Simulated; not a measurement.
# HfS2 (layers cut from the bulk crystal): band gap by G0W0 on PBE

How far does one-shot GW move the PBE gap of HfS2 (layers cut from the bulk crystal)?

Main program and level: unnamed code; PBE, then G0W0 on it, plane waves, PAW.

### 1. Set-up

The cell holds 6 atoms: 4 S and 2 Hf. Its edges and angles: a = 3.640 Å, b = 3.640 Å, c = 45.000 Å, α = 90.0°, β = 90.0°, γ = 120.0°. It derives from HfS2. Regions: layer 1, 3 atoms (2 S and 1 Hf); layer 2, 3 atoms (2 S and 1 Hf). Vacuum lies along c.

The start is a generated structure, not a measured one. At the settings of the band run the largest force is still 0.08 eV/Å. Spin-orbit coupling is left out unless a step names it. The Coulomb interaction is cut off across the vacuum.

### 2. Relaxing the structure

The structure is relaxed first.

This step: DFT, PBE-D3(BJ), plane waves, PAW; PAW set soft_1.

File input.yaml:

```yaml
crystal:
  lattice:
    - [3.63966418, 0.0, 0.0]
    - [-1.81983209, 3.1520416411, 0.0]
    - [0.0, 0.0, 45.0]
  atoms:
    - { symbol: S, position: [0.33333333, 0.66666666, 0.4009514563] }
    - { symbol: Hf, position: [0.0, 0.0, 0.4327159756] }
    - { symbol: S, position: [0.66666667, 0.33333334, 0.4644804862] }
    - { symbol: S, position: [0.33333333, 0.66666666, 0.5355195138] }
    - { symbol: Hf, position: [0.0, 0.0, 0.5672840244] }
    - { symbol: S, position: [0.66666667, 0.33333334, 0.5990485437] }
  periodic: [true, true, false]
kpoints:
  mp_grid: { grid: [6, 6, 1] }
hamiltonian:
  xc: pbe
  dispersion: d3bj
  pseudopotentials: { kind: paw, paw: { folder: soft_1 } }
scf:
  occupations: { method: fermi_dirac, width: 0.02 }
relax:
  f_tol: 0.01
  max_steps: 100
  cell: {}
```

On the command line:

```console
$ dft run input.yaml --threads 4 --pin off --max-ram 17510MiB --backend cpu --events-out ev --progress --plain --runs-dir out
```

Numbers of over 12 decimals in the logs are rounded to 6 here.

Output:

```text
Engine: dft, aarch64-unknown-linux-gnu
Pseudopotentials: kind: paw
Pseudopotential: S, paw, valence charge 6, recommended cutoff 420 eV (normal), soft_1/S.paw
Pseudopotential: Hf, paw, valence charge 26, recommended cutoff 420 eV (normal), soft_1/Hf.paw
Functional definition: PBE
  parameter kappa = 0.804
  parameter beta = 0.066725
  exchange = pbe_x(kappa = kappa, mu = beta*pi^2/3)
  correlation = pbe_c(beta = beta)
Crystal: 6 atoms, lattice volume = 516.257 Å³
Basis set: ecut = 420 eV, 9955 PW (Γ), exchange–correlation on 50×50×640 points (8 copies of the dense FFT grid, shifted against one another)
Bands: 46, of which v1, the nominal top of the filled ones, is band 38 counted from 1 (37 counted from 0)
Symmetry: 12 space group operations
Space group: P-3m1 (ITA 164), of the structure as read, at distance tolerance 8.0e-5 Å
k-points: 7 of 36
Non-local potential: S, projectors of the file, l = 0: 2, l = 1: 2, l = 2: 1
Non-local potential: Hf, projectors of the file, l = 0: 3, l = 1: 2, l = 2: 2, l = 3: 3
PAW form: soft (Blöchl's): semilocal exchange-correlation on the pseudo side does not see the compensation charge
PAW one-centre angular grid: S, 110 points (default); XC on 64 Gauss nodes
PAW one-centre angular grid: Hf, 590 points (default); XC on 64 Gauss nodes
Initial density: superposition of atomic densities (neutral atoms: chi_scale 0, normalization atom)
Initial wavefunctions: pseudopotential atomic-orbital guess
Functional: x = pbe(κ = 0.804, μ = 0.219515), c = pbe(β = 0.066725)
SCF iter   1: F=—  HF=-35065.472005 eV  |F-HF|=—  |Δ(HF+E_count)|=         —  Δρ=2.72e-2  dr2=6.15e0  ethr=3.10e-3  ⟨swp⟩=17.3  Hψ=2202  notcnv=0
preconditioner: auto → Resta (q_TF=auto, 1.983 Å⁻¹)  ε∞=2.2  [insulator: Δε(μ)=2.249 eV  Ē_g=11.550 eV  σ=0.020 eV  W_gap=1.00  n_scr=28 (ndim 8)  ℏωp=12.7 eV  f_vac=0.722  D(μ)=0.00/eV (n_scr^D=0)  ε∞_Penn≈2.2  vacuum switching on, ρ_ref=9.7e-3 e/Å³]
SCF iter   2: F=—  HF=-35063.775634 eV  |F-HF|=—  |Δ(HF+E_count)|=    1.70e0  Δρ=1.06e-2  dr2=6.62e-1  ethr=3.10e-3  ⟨swp⟩=4.4  Hψ=842  notcnv=0  defer=16
SCF iter   3: F=—  HF=-35063.675010 eV  |F-HF|=—  |Δ(HF+E_count)|=   1.01e-1  Δρ=5.34e-3  dr2=1.42e-1  ethr=8.71e-4  ⟨swp⟩=3.9  Hψ=720  notcnv=0  defer=16
SCF iter   4: F=—  HF=-35063.664778 eV  |F-HF|=—  |Δ(HF+E_count)|=   1.02e-2  Δρ=2.36e-3  dr2=1.64e-2  ethr=1.86e-4  ⟨swp⟩=4.3  Hψ=804  notcnv=0  defer=16
SCF iter   5: F=—  HF=-35063.668733 eV  |F-HF|=—  |Δ(HF+E_count)|=   3.96e-3  Δρ=3.49e-4  dr2=8.41e-4  ethr=2.16e-5  ⟨swp⟩=2.4  Hψ=635  notcnv=0  defer=16
SCF iter   6: F=—  HF=-35063.668371 eV  |F-HF|=—  |Δ(HF+E_count)|=   3.62e-4  Δρ=1.44e-4  dr2=2.26e-4  ethr=1.11e-6  ⟨swp⟩=3.3  Hψ=790  notcnv=0  defer=16
SCF iter   7: F=—  HF=-35063.668411 eV  |F-HF|=—  |Δ(HF+E_count)|=   3.94e-5  Δρ=9.79e-5  dr2=2.68e-4  ethr=2.97e-7  ⟨swp⟩=3.3  Hψ=601  notcnv=0  defer=16
SCF iter   8: F=—  HF=-35063.668377 eV  |F-HF|=—  |Δ(HF+E_count)|=   3.35e-5  Δρ=3.08e-5  dr2=1.30e-5  ethr=2.97e-7  ⟨swp⟩=2.4  Hψ=378  notcnv=0  defer=16
SCF iter   9: F=—  HF=-35063.668481 eV  |F-HF|=—  |Δ(HF+E_count)|=   1.04e-4  Δρ=1.37e-5  dr2=6.34e-7  ethr=1.72e-8  ⟨swp⟩=3.1  Hψ=667  notcnv=0  defer=16
SCF iter  10: F=—  HF=-35063.668482 eV  |F-HF|=—  |Δ(HF+E_count)|=   7.77e-7  Δρ=1.29e-5  dr2=6.26e-7  ethr=1.32e-10  ⟨swp⟩=8.1  Hψ=1839  notcnv=0
SCF iter  11: F=-35063.668482 eV  HF=-35063.668482 eV  |F-HF|=7.21e-9  |Δ(HF+E_count)|=   1.88e-7  Δρ=2.31e-6  dr2=2.32e-8  ethr=1.32e-10  ⟨swp⟩=4.1  Hψ=1715  notcnv=0
SCF 1 converged in 11 iterations: F = -35063.668482 eV  dr2 = 2.32e-8
  greatest PAW one-centre occupation: 0.999 electrons in one spin orbital (limit 2), on the Hf atom at site 4 (counted from 0), in its partial waves of l = 0
relax step   1: F+E_penalty+E_count = -35063.66848198 eV  Δ(F+E_penalty+E_count) = +0.000e0 eV  max|allowed force component| = 2.312e-1 eV/Å  Δτ_max = 0.0000 Å  P = -0.402 N/m  Ω = 516.257 Å³  fix = [c, alpha, beta]  reactions: c -0.000 N/m  (11 SCF iters, dr2 threshold 1.00e-7 eV, accepted)
[...]
relax step   2: F+E_penalty+E_count = -35063.67467339 eV  Δ(F+E_penalty+E_count) = -6.191e-3 eV  max|allowed force component| = 3.611e-1 eV/Å  Δτ_max = 0.1915 Å  P = -0.587 N/m  Ω = 504.998 Å³  energy of the carried Pulay correction = +6.213e-4 eV  fix = [c, alpha, beta]  reactions: c -0.000 N/m  (9 SCF iters, dr2 threshold 6.00e-7 eV, accepted)
[...]
relax step   3: F+E_penalty+E_count = -35063.69649514 eV  Δ(F+E_penalty+E_count) = -2.182e-2 eV  max|allowed force component| = 1.406e-2 eV/Å  Δτ_max = 0.0387 Å  P = -0.306 N/m  Ω = 511.156 Å³  energy of the carried Pulay correction = +2.798e-4 eV  fix = [c, alpha, beta]  reactions: c -0.000 N/m  (7 SCF iters, dr2 threshold 6.00e-7 eV, accepted)
[...]
relax step   4: F+E_penalty+E_count = -35063.69682143 eV  Δ(F+E_penalty+E_count) = -3.263e-4 eV  max|allowed force component| = 1.130e-2 eV/Å  Δτ_max = 0.0092 Å  P = -0.135 N/m  Ω = 510.247 Å³  energy of the carried Pulay correction = +3.299e-4 eV  fix = [c, alpha, beta]  reactions: c -0.000 N/m  (7 SCF iters, dr2 threshold 6.55e-8 eV, accepted)
[...]
relax step   5: F+E_penalty+E_count = -35063.69691312 eV  Δ(F+E_penalty+E_count) = -9.169e-5 eV  max|allowed force component| = 3.526e-3 eV/Å  Δτ_max = 0.0061 Å  P = +0.002 N/m  Ω = 509.580 Å³  energy of the carried Pulay correction = +3.668e-4 eV  fix = [c, alpha, beta]  reactions: c +0.000 N/m  (7 SCF iters, dr2 threshold 1.28e-8 eV, accepted)
[...]
relax step   6: F+E_penalty+E_count = -35063.69655641 eV  Δ(F+E_penalty+E_count) = +3.567e-4 eV  max|allowed force component| = 3.413e-3 eV/Å  Δτ_max = 0.0000 Å  P = -0.002 N/m  Ω = 509.580 Å³  fix = [c, alpha, beta]  reactions: c -0.000 N/m  stress off target by 1.96e-3 N/m on what of the cell is left free  SCF on the basis re-selected at this cell (its energy is not comparable with the rows above)  (7 SCF iters)
basis re-selected at this cell: Δ(F+E_penalty+E_count) = +3.567e-4 eV, ΔP = -0.004 N/m vs the last step (what re-selecting the basis moved, of the pressure what is left beyond the Pulay correction that the steps carried, after the strain that the cell walked since its last selection, with what the two solves' SCF thresholds leave and, on support functions, any second-order correction that the steps lacked; it is no m [...]
SCF converged after 7 iterations
Free energy (F): -35063.696556 eV
Harris-Foulkes:  -35063.696556 eV  (|F-HF|=1.75e-10)
Internal energy: -35063.696556 eV  (E = F + TS)
E sigma→0 (E₀):  -35063.696556 eV
Fermi energy:    -5.755098 eV
--- Per-component energies (eV) ---
  E_band       = -1580.649074
  E_kinetic    = 1232.901109
  E_local      = -375550.862467  (includes V_loc(G=0)·N_el)
  E_nonlocal   = 260.163225
  E_hartree    = 186737.179027
  E_xc         = -888.015155
  E_vxc        = -839.397721  (∫ρ·V_xc dr)
  E_paw        = -17829.692375  (= ΣΔE_a)
  E_vpaw       = -157.810765  (= ΣTr[D̂ρ^β])
  E_aug_tail   = 0.000164  (compensation charges beyond the density's cutoff)
  E_ewald      = 170976.314085
  E_disp       = -1.684168  (pairwise vdW)
  E_smearing   = -0.000000  (= −TS)
  E_closure    = 0.000000  (closes the sum)
  Σ components = -35063.696556   (vs F -35063.696556, Δ=0.00e0)
--- Forces (eV/Å), atoms counted from 1 ---
  atom   1  S      0.00000000    -0.00000000     0.00341284
  atom   2  Hf     0.00000000     0.00000000     0.00118124
  atom   3  S      0.00000000     0.00000000    -0.00320143
  atom   4  S      0.00000000    -0.00000000     0.00320143
  atom   5  Hf    -0.00000000    -0.00000000    -0.00118124
  atom   6  S     -0.00000000     0.00000000    -0.00341284
  max |Σ_I F_I| component: 1.30e-18 eV/Å
--- 2D stress c σ (N/m, compression-positive) ---
       -0.001964      -0.000000      -0.000000
       -0.000000      -0.001964      -0.000000
       -0.000000      -0.000000      -0.000000
  P = ½ c Tr σ = -0.0020 N/m
--- Relaxed structure (5 steps of the walk, 5 accepted, 1 SCFs on fresh bases) ---
  F+E_penalty+E_count = -35063.69655641 eV   max|allowed force component| = 3.413e-3 eV/Å   (the final SCF, on the basis selected at the relaxed cell)
  cell:  # Å, volume = 509.5803 Å³
    - [3.616053, 0.0, 0]
    - [-1.808026, 3.131593, 0]
    - [0, 0, 45.0]
  atoms:
    - { symbol: S, position: [0.333333, 0.666667, 0.403359] }
    - { symbol: Hf, position: [2.7340158406759706e-18, 0, 0.435704] }
    - { symbol: S, position: [0.666667, 0.333333, 0.467985] }
    - { symbol: S, position: [0.333333, 0.666667, 0.532015] }
    - { symbol: Hf, position: [-2.7340158406759656e-18, 0, 0.564296] }
    - { symbol: S, position: [0.666667, 0.333333, 0.596641] }
```

Elapsed: 15 s, on 4 threads of Arm Neoverse V2, shared host; peak memory 0.94 GiB; 56 s of CPU time.

The steps of the relaxation:

| step | energy less that of the first step (eV) | largest force component (eV/Å) | volume (Å³) |
| --- | --- | --- | --- |
| 1 | 0.0000 | 0.2312 | 516.26 |
| 2 | -0.0062 | 0.3611 | 505.00 |
| 3 | -0.0280 | 0.0141 | 511.16 |
| 4 | -0.0283 | 0.0113 | 510.25 |
| 5 | -0.0284 | 0.0035 | 509.58 |
| 6* | -0.0281 | 0.0034 | 509.58 |

Relaxation steps marked * repeat the geometry before them on a plane-wave basis chosen anew for their cell, so energy and pressure can jump there.

Forces are held to the 12 operations that the run works with; a distortion that breaks them can't arise in this run.

| cell as run | before | after | change |
| --- | --- | --- | --- |
| a (Å) | 3.640 | 3.616 | -0.6 % |
| b (Å) | 3.640 | 3.616 | -0.6 % |

The atoms that moved most (Å, along periodic axes as changes of fractional coordinates times the final cell, across vacuum about the mean position):

| atom | dx | dy | dz | length |
| --- | --- | --- | --- | --- |
| S4 | 0.000 | 0.000 | -0.158 | 0.158 |
| S3 | 0.000 | 0.000 | 0.158 | 0.158 |
| Hf2 | 0.000 | 0.000 | 0.134 | 0.134 |
| Hf5 | 0.000 | 0.000 | -0.134 | 0.134 |
| S6 | 0.000 | 0.000 | -0.108 | 0.108 |
| S1 | 0.000 | 0.000 | 0.108 | 0.108 |

The relaxed structure:

```xyz
6
Lattice="3.6161 0.0000 0.0000 -1.8080 3.1316 0.0000 0.0000 0.0000 45.0000" Properties=species:S:1:pos:R:3
S     0.0000    2.0877   18.1512
Hf    0.0000    0.0000   19.6067
S     1.8080    1.0439   21.0593
S     0.0000    2.0877   23.9407
Hf    0.0000    0.0000   25.3933
S     1.8080    1.0439   26.8488
```

### 3. The PBE band structure

Levels along a band path and on the mesh show where this functional puts the band edges.

This step: DFT, PBE, plane waves, PAW; PAW set soft_1.

The cell differs from the one that the last finished run ended in (c 45.000 → 40.600 Å).

File input.yaml:

```yaml
crystal:
  lattice:
    - [3.6160526248, 0.0, 0.0]
    - [-1.8080263124, 3.1315934345, 0.0]
    - [0.0, 0.0, 40.6]
  atoms:
    - { symbol: S, position: [0.3333333333, 0.6666666667, 0.3928857554] }
    - { symbol: Hf, position: [0.0, 0.0, 0.4287355543] }
    - { symbol: S, position: [0.6666666667, 0.3333333333, 0.4645152902] }
    - { symbol: S, position: [0.3333333333, 0.6666666667, 0.5354847098] }
    - { symbol: Hf, position: [0.0, 0.0, 0.5712644457] }
    - { symbol: S, position: [0.6666666667, 0.3333333333, 0.6071142446] }
  periodic: [true, true, false]
kpoints:
  mp_grid: { grid: [6, 6, 1] }
  band_path:
    path:
      - [0, 0, 0]
      - [0.5, 0, 0]
      - [0.3333333333333, 0.3333333333333, 0]
      - [0, 0, 0]
    npoints: 10
hamiltonian:
  xc: pbe
  pseudopotentials: { kind: paw, paw: { folder: soft_1 } }
scf:
  occupations: { method: fermi_dirac, width: 0.02 }
  n_extra_bands: 6
output:
  eigenvalues: true
  forces: true
  stress: true
  write_density: true
  write_potential: true
  elf: true
  volumetric_format: npy
```

Output:

```text
[...]
Crystal: 6 atoms, lattice volume = 459.755 Å³
Basis set: ecut = 420 eV, 8871 PW (Γ), exchange–correlation on 50×50×576 points (8 copies of the dense FFT grid, shifted against one another)
Bands: 44, of which v1, the nominal top of the filled ones, is band 38 counted from 1 (37 counted from 0)
Symmetry: 12 space group operations
[...]
k-points: 7 of 36
[...]
SCF iter   1: F=—  HF=-35063.767118 eV  |F-HF|=—  |Δ(HF+E_count)|=         —  Δρ=2.86e-2  dr2=6.00e0  ethr=3.10e-3  ⟨swp⟩=17.4  Hψ=2157  notcnv=0
[...]
SCF iter  10: F=-35062.012396 eV  HF=-35062.012395 eV  |F-HF|=2.30e-8  |Δ(HF+E_count)|=   1.24e-7  Δρ=2.12e-6  dr2=2.30e-8  ethr=1.32e-10  ⟨swp⟩=28.9  Hψ=3957  notcnv=0
SCF 1 converged in 10 iterations: F = -35062.012396 eV  dr2 = 2.30e-8
[...]
NSCF: frozen V_eff on 31 k-points
SCF converged after 10 iterations
Free energy (F): -35062.012396 eV
[...]
Internal energy: -35062.012396 eV  (E = F + TS)
E sigma→0 (E₀):  -35062.012396 eV
Fermi energy:    -5.755267 eV
[...]
--- Forces (eV/Å), atoms counted from 1 ---
  atom   1  S     -0.00000000    -0.00000000    -0.08333624
  atom   2  Hf    -0.00000000    -0.00000000    -0.07488455
  atom   3  S     -0.00000000     0.00000000    -0.03111808
  atom   4  S     -0.00000000    -0.00000000     0.03111808
  atom   5  Hf     0.00000000     0.00000000     0.07488455
  atom   6  S     -0.00000000     0.00000000     0.08333624
  max |Σ_I F_I| component: 3.70e-17 eV/Å
--- 2D stress c σ (N/m, compression-positive) ---
        2.575749      -0.000000       0.000000
       -0.000000       2.575749       0.000000
        0.000000       0.000000       0.000000
  P = ½ c Tr σ = 2.5757 N/m
--- Band table (eV; the first three rows and the last of 7) ---
  k-point 0: bands = [... 34 lower, -6.4044, -6.4044, -6.3194, -6.3194, -4.3097, -4.3097, -4.2826, -4.2826, ... 2 higher]
  k-point 1: bands = [... 34 lower, -7.0810, -7.0070, -6.8921, -6.5520, -4.4488, -4.4263, -3.5240, -3.5132, ... 2 higher]
  k-point 2: bands = [... 34 lower, -7.5056, -7.4729, -7.3360, -7.0444, -4.9876, -4.9197, -2.6240, -2.5718, ... 2 higher]
  k-point 6: bands = [... 34 lower, -8.3464, -8.1529, -8.1529, -8.0220, -3.5890, -3.4805, -2.8498, -2.8498, ... 2 higher]
```

The job ended after 6.3 s (4 threads; peak memory 0.91 GiB).

Numbers from this step:

- filled bands: 38
- gap: 1.136 eV
- valence top at: Γ
- conduction bottom at: M
- least direct gap: 2.001 eV
- cell height: 40.6 Å
- thickness between outer atoms: 8.698 Å
- ionisation potential (top face): 6.319 eV
- electron affinity (top face): 5.183 eV

Over mesh and path the gap is 1.136 eV, from k = Γ to k = (0.500, 0.000, 0.000). The least direct gap found is 2.001 eV, at k = (0.250, 0.000, 0.000).

Electronic bands along the path, in eV, zero at the top of the highest nominally filled band:

| point | band 35 | band 36 | band 37 | band 38 | band 39 | band 40 | band 41 | band 42 |
| --- | --- | --- | --- | --- | --- | --- | --- | --- |
| Γ | -0.09 | -0.09 | 0.00 | 0.00 | 2.01 | 2.01 | 2.04 | 2.04 |
| halfway | -1.01 | -0.88 | -0.77 | -0.41 | 1.59 | 1.62 | 3.29 | 3.33 |
| M | -1.64 | -1.17 | -1.05 | -1.02 | 1.14 | 1.21 | 4.13 | 4.14 |
| halfway | -2.09 | -1.85 | -1.54 | -1.27 | 1.96 | 2.11 | 3.87 | 3.89 |
| K | -2.03 | -1.83 | -1.83 | -1.70 | 2.73 | 2.84 | 3.47 | 3.47 |
| halfway | -1.64 | -1.60 | -0.71 | -0.58 | 2.28 | 2.40 | 2.54 | 2.72 |
| Γ | -0.09 | -0.09 | 0.00 | 0.00 | 2.01 | 2.01 | 2.04 | 2.04 |

ELF in the ca plane at fractional y = 0.000, with atoms of Hf within 0.2 Å of it. It is the smooth field of the valence electrons, not physical close to the nuclei.

Ten even steps from '0' (0.00) to '9' (0.85), each cell a mean:
```
00000000000000000001016999610000000101699951
00000000000000000123323676323310002332367632
00000000000000001367763111367741015776211136
00000000000000013688986313689862027898621368
00000000000000014689987424789972037998732479
00000000000000012578885212588862026887421258
00000000000000001245642343246531013553234324
00000000000000000012115898411110001211589841
00000000000000000000017999710000000001799961
```
Columns run along c (16.0 Å, from fractional 0.21 to 0.61 of the cell), rows up along a (3.6 Å). Atoms in or near the plane, at fractional coordinates: Hf at (0.43, 0.00), Hf at (0.57, 0.00).

Valence density in the ca plane at fractional y = 0.000, with atoms of Hf within 0.2 Å of it. It is the smooth field of the valence electrons, not physical close to the nuclei.

Ten steps, logarithmic in the rise over the least value, from '0' (0 e/Å³) to '9' (46 e/Å³), each cell a mean:
```
00000000000000000000013797310000000001479730
00000000000000000000001343100000000000244310
00000000000000000000011111110000000001111111
00000000000000000001111000111100000111000011
00000000000000000001111000111100000111100011
00000000000000000000110000011000000011000011
00000000000000000000001222100000000000122110
00000000000000000000002575200000000001267520
00000000000000000000014898410000000001489841
```
Columns run along c (16.0 Å, from fractional 0.21 to 0.61 of the cell), rows up along a (3.6 Å). Atoms in or near the plane, at fractional coordinates: Hf at (0.43, 0.00), Hf at (0.57, 0.00).

(Continued in part 2 of 2.)

[Paths, hosts, dates, memory and timing lines, banners, echoed tables and standing remarks are left out of the program output.]

[Logs are printed without paths, hosts, clocks, repeated set-up lines and the standing remarks that a program may print on its own settings, such as how far it seeks lower states.]

[Runs of the session that timed out or met a known fault of the program may be left out.]

[Cells called generated may have been cut or substituted from an entry of the Crystallography Open Database or the Materials Project.]

[Hosts, paths, dates, database ids (printed as entryN), source tags and the programs' standing remarks are cut or masked in the printed files.]
